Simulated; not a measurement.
# BiP (model structure): convergence and level of theory in optics, part 2 of 2

How far do the settings move the optical read-outs of BiP (model structure)? The cell was made here by substitution or stacking, whether or not such a phase is known.

DFT, PBE, plane-wave PAW, default files, scalar-relativistic, independent-particle optical response without local fields.

So far. Step 4 (Functional PBEsol): The static polarisability goes from 5.73 to 5.93 Å, the least direct gap goes from 1.45 to 1.40 eV, the onset goes from 1.45 to 1.40 eV and the strongest peak goes from 3.47 to 3.44 eV, at about the same cost. Step 5 (Uniaxial strain, x +6.0 %): The static polarisability goes from 5.73 to 6.14 Å, the least direct gap goes from 1.45 to 1.06 eV, the onset goes from 1.45 to 1.18 eV and the strongest peak goes from 3.47 to 3.37 eV, at 2.1 times the base run's time.

## Step 7: Coarser mesh, 9×9×1 (continued)

The absorbance of the free sheet has structure finer than the step of the table below, so its rows give means over 0.25 eV, whole bins alone (the curve runs from 0 to 10 eV). Peaks (eV: height): base run 2.600: 17.9, 3.450: 18.4, 7.250: 5.44; coarser mesh, 9×9×1 2.600: 17.9, 3.450: 18.4, 7.250: 5.44.

The runs together. Table of absorbance of the free sheet by photon energy; means over each step:

| photon energy (eV) | base run (%) | coarser mesh, 9×9×1 (%) |
| --- | --- | --- |
| 1.00 | 5.0e-4 | 4.9e-4 |
| 1.25 | 0.177 | 0.176 |
| 1.50 | 1.80 | 1.80 |
| 1.75 | 3.06 | 3.06 |
| 2.00 | 5.79 | 5.79 |
| 2.25 | 8.48 | 8.48 |
| 2.50 | 15.1 | 15.1 |
| 2.75 | 15.4 | 15.4 |
| 3.00 | 12.6 | 12.6 |
| 3.25 | 14.8 | 14.8 |
| 3.50 | 17.7 | 17.7 |
| 3.75 | 14.3 | 14.3 |
| 4.00 | 13.4 | 13.4 |
| 4.25 | 14.4 | 14.4 |
| 4.50 | 11.8 | 11.9 |
| 4.75 | 12.1 | 12.1 |
| 5.00 | 11.3 | 11.3 |
| 5.25 | 8.57 | 8.58 |
| 5.50 | 6.66 | 6.66 |
| 5.75 | 4.24 | 4.24 |
| 6.00 | 2.95 | 2.95 |
| 6.25 | 3.60 | 3.60 |
| 6.50 | 3.12 | 3.12 |
| 6.75 | 2.74 | 2.74 |
| 7.00 | 3.81 | 3.81 |
| 7.25 | 5.25 | 5.25 |
| 7.50 | 4.35 | 4.35 |
| 7.75 | 3.72 | 3.72 |
| 8.00 | 3.79 | 3.79 |
| 8.25 | 3.61 | 3.61 |
| 8.50 | 2.78 | 2.78 |
| 8.75 | 2.94 | 2.94 |
| 9.00 | 3.01 | 3.01 |
| 9.25 | 3.95 | 3.95 |
| 9.50 | 4.30 | 4.30 |
| 9.75 | 3.38 | 3.38 |

The static polarisability stays at 5.73 Å, the least direct gap stays at 1.45 eV, the onset stays at 1.45 eV and the strongest peak stays at 3.47 eV, in 59 % of the base run's time.

## Step 8: Functional LDA

The cell stays as it is, so only the potential changes with the functional.

This step: DFT, LDA, plane-wave PAW, default files, scalar-relativistic, independent-particle optical response without local fields.

Contents of input.yaml:

```yaml
crystal:
  lattice:
    - [3.8822823017, -2.7e-09, 0.0]
    - [1.9411411532, 3.3621550966, 0.0]
    - [0.0, 0.0, 26.5075788741]
  atoms:
    - { symbol: Bi, position: [0.6666666667, 0.6666666667, 0.3525086418] }
    - { symbol: P, position: [0.0, 0.0, 0.2968766262] }
  periodic: [true, true, false]
kpoints:
  mp_grid: { grid: [8, 8, 1] }
scf:
  occupations: { method: fixed }
hamiltonian:
  xc: lda
  pseudopotentials: { kind: paw }
output:
  optics:
    e_range: [0, 10]
    de: 0.05
    sigma: 0.15
    nscf_kmesh: { grid: [15, 15, 1] }
    bands: { spectra_wanted_up_to: 10 }
```

The run is started by

```sh
$ dft run input.yaml --threads 4 --pin off --max-ram 8192MiB --backend cpu --events-out ev --progress --plain --runs-dir out
```

Numbers of over 12 decimals in the logs are rounded to 6 here.

Output:

```text
[...]
Crystal: 2 atoms, lattice volume = 345.999 Å³
Basis set: ecut = 420 eV, 6809 PW (Γ)
Bands: 14, of which v1, the nominal top of the filled ones, is band 10 counted from 1 (9 counted from 0)
[...]
k-points: 10 of 64 (time reversal used)
[...]
SCF 1 converged in 10 iterations: F = -12811.033661 eV  dr2 = 3.33e-12
[...]
SCF converged after 10 iterations
Free energy (F): -12811.033661 eV
[...]
Fermi energy:    -5.428376 eV
[...]
(head of the table of spectra)
# eps_inf(xx yy zz) = 3.903312 3.903312 2.129316
# eps_inf_bands = all
# eps_inf_summed_bands(xx yy zz) = 3.880551 3.880551 2.105895
# eps_inf_completed(xx yy zz) = 3.903312 3.903312 2.129316
# k_sum = mesh_cells
# eps2_relative_error = 0.0005
# eps_inf_relative_error = 0.0039
# f_sum_n_eff(xx yy zz) = 11.696892 11.696892 11.617877 of n_electrons = 20.000000
# f_sum_n_eff_momentum_only(xx yy zz) = 9.800757 9.800757 9.740245
# n_bands = 40
# n_bands_set_by = photon_energy
# valid_up_to_ev = 14.730373
# evaluated_top_ev = 40.400000
# all_electron_strengths = true
# band_completion = completed
# lanczos_steps = 8
# wanted_up_to_ev = 10.000000
# change_inside_cells = 0.0005 (estimated)
```

Wall time 14 s (4 threads of Intel Xeon 6975P-C (Granite Rapids), shared host); peak memory 1.2 GiB; 54 s of CPU time.

Numbers from this step:

| Item | Value |
| --- | --- |
| static polarisability along x | 6.124 Å |
| onset (0.5 % absorbance, or the direct gap if higher) | 1.333 eV |
| strongest absorbance peak | 3.408 eV |
| peak absorbance | 18.83 % |
| least direct gap on the mesh | 1.333 eV |
| spectra valid up to | 14.73 eV |
| program's estimate of the k-sum error in Im epsilon | 0.05 % |
| electrons in the f-sum | 11.70 |

The absorbance of the free sheet has structure finer than the step of the table below, so its rows give means over 0.25 eV, whole bins alone (the curve runs from 0 to 10 eV). Peaks (eV: height): base run 2.600: 17.9, 3.450: 18.4, 7.250: 5.44; functional LDA 2.550: 18.2, 3.400: 18.8, 7.300: 5.43.

The runs together. Table of absorbance of the free sheet by photon energy; means over each step:

| photon energy (eV) | base run (%) | functional LDA (%) |
| --- | --- | --- |
| 0.75 | 0 | 0 |
| 1.00 | 5.0e-4 | 0.0125 |
| 1.25 | 0.177 | 0.725 |
| 1.50 | 1.80 | 2.49 |
| 1.75 | 3.06 | 3.69 |
| 2.00 | 5.79 | 6.75 |
| 2.25 | 8.48 | 9.82 |
| 2.50 | 15.1 | 16.9 |
| 2.75 | 15.4 | 14.3 |
| 3.00 | 12.6 | 12.5 |
| 3.25 | 14.8 | 16.2 |
| 3.50 | 17.7 | 17.5 |
| 3.75 | 14.3 | 13.7 |
| 4.00 | 13.4 | 13.2 |
| 4.25 | 14.4 | 13.9 |
| 4.50 | 11.8 | 11.4 |
| 4.75 | 12.1 | 12.0 |
| 5.00 | 11.3 | 10.4 |
| 5.25 | 8.57 | 7.79 |
| 5.50 | 6.66 | 6.31 |
| 5.75 | 4.24 | 3.60 |
| 6.00 | 2.95 | 2.93 |
| 6.25 | 3.60 | 3.48 |
| 6.50 | 3.12 | 3.11 |
| 6.75 | 2.74 | 2.95 |
| 7.00 | 3.81 | 3.93 |
| 7.25 | 5.25 | 5.18 |
| 7.50 | 4.35 | 4.45 |
| 7.75 | 3.72 | 3.47 |
| 8.00 | 3.79 | 3.51 |
| 8.25 | 3.61 | 3.48 |
| 8.50 | 2.78 | 2.69 |
| 8.75 | 2.94 | 2.76 |
| 9.00 | 3.01 | 3.08 |
| 9.25 | 3.95 | 3.90 |
| 9.50 | 4.30 | 4.15 |
| 9.75 | 3.38 | 3.33 |

The static polarisability goes from 5.73 to 6.12 Å, the least direct gap goes from 1.45 to 1.33 eV, the onset goes from 1.45 to 1.33 eV and the strongest peak goes from 3.47 to 3.41 eV, at about the same cost.

## Step 9: The ladder

Missteps, static runs and runs along another axis are left out of this table.

Times are for 4 threads of Intel Xeon 6975P-C (Granite Rapids), shared host. The runs compared:

| no. | run | least direct gap on the mesh (eV) | static polarisability along x (Å) | onset (0.5 % absorbance, or the direct gap if higher) (eV) | strongest absorbance peak (eV) | time | memory (GiB) |
| --- | --- | --- | --- | --- | --- | --- | --- |
| 1 | spectrum | 1.448 | 5.733 | 1.448 | 3.470 | 14 s | 1.2 |
| 2 | functional PBEsol | 1.403 | 5.926 | 1.403 | 3.436 | 14 s | 1.2 |
| 3 | uniaxial strain, x +6.0 % | 1.059 | 6.137 | 1.185 | 3.369 | 30 s | 1.3 |
| 4 | coarser mesh, 9×9×1 | 1.448 | 5.733 | 1.448 | 3.470 | 8.3 s | 1.0 |
| 5 | functional LDA | 1.333 | 6.124 | 1.333 | 3.408 | 14 s | 1.2 |

## Step 10: What came out

```json
{
 "static polarisability along x": "5.73 Å",
 "onset (0.5 % absorbance, or the direct gap if higher)": "1.45 eV",
 "strongest absorbance peak": "3.47 eV",
 "peak absorbance": "18.4 %"
}
```

**Reading.** The static polarisability, missteps apart, moves most in “uniaxial strain, x +6.0 %” (+7 %), “functional LDA” (+7 %) and “functional PBEsol” (+3 %). It changes by under 1 % in “coarser mesh, 9×9×1”. Lines 0.15 eV wide carry a tail of absorption under the direct gap, past the threshold already at 1.35 eV. Across the runs of step 9 the least direct gap on the mesh runs from 1.06 eV (uniaxial strain, x +6.0 %) to 1.45 eV (spectrum), while the wall time spans a factor of 3.6. Excitons and phonon-assisted transitions are missing, and so are local fields; PBE gaps are as a rule too small, which pulls the onset down and the polarisability up, while the missing spin-orbit coupling works the other way with such heavy atoms. In the base run ε includes the program's bounded estimate of what the bands above those summed add. Spin-orbit coupling is left out although heavy atoms are present. In the base run the cell is 26.5 Å high, and the in-plane polarisability is (ε − 1) times that height over 4π; a run in another cell uses its own height.

[Logs are printed without paths, hosts, clocks, repeated set-up lines and the standing remarks that a program may print on its own settings, such as how far it seeks lower states.]

[Hosts, paths, dates, database ids (printed as entryN), source tags and the programs' standing remarks are cut or masked in the printed files.]
